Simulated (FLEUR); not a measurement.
Records of electronic-structure calculations.

```
Collinear magnetic orders of TbHg with FLEUR
1.0
     3.67800    0.00000    0.00000
     0.00000    3.67800    0.00000
     0.00000    0.00000    3.67800
Tb Hg
1 1
Direct
  0.50000 0.50000 0.50000
  0.00000 0.00000 0.00000
# method: PBE with U = 6.7 eV, J = 0.7 eV on Tb f; all-electron FLAPW, Dirac cores, scalar-relativistic bands (and 1 further level or step)
# program: FLEUR MaX-R8.1
# settings of one run: kmax 3.6 1/bohr, gmax 10.8 1/bohr, muffin tin radii Tb: 2.8, Hg: 2.8 bohr, lmax Tb: [10, 8], Hg: [10, 8], hist occupations, smearing width 0.05 eV, mixer Anderson, mixing 0.05, max iterations 130, stop 0.0001 me/bohr³, collinear spin, 6×6×6 k-mesh, double counting FLL, mesh matched on, seeded occupations whole cubic f orbitals, Hund's first rule, starting moments 6 0 μB
# cost: 5 runs, 3.6 min in all on 4 MPI ranks of Arm Neoverse V2, shared host (the runs of this entry)
# notes: The run is spin-polarised, with a total moment of 6.64 μB a cell. Known weakness: open f shell state may not be lowest. The f shell was seeded by Hund’s rules, so the run need not end in the lowest state; crystal-field states that mix several m can carry less. Only 3 starts were tried; other patterns of signs, canted and longer-period orders were not.
# lowest state found: ferromagnetic (initial ferro +)
# largest site spin moment: 6.33 μB
# next finished state: antiferromagnetic, 29.9 meV a seeded atom higher
# orbital moment on the atom of largest spin, along its spin (spin–orbit run): 2.96 μB
# spin plus orbital moment: Tb 9.21 μB
```

[Logs and program files are shortened in this print: banners, set-up blocks, solver, clock and traceback lines can be left out without a mark of their own.]

[Logs are printed without paths, hosts, clocks, repeated set-up lines and the standing remarks that a program may print on its own settings, such as how far it seeks lower states.]

[Hosts, paths, dates, database ids (printed as entryN), source tags and the programs' standing remarks are cut or masked in the printed files.]

[Where a cell is said to come from a database of computed structures, the database is the Materials Project.]
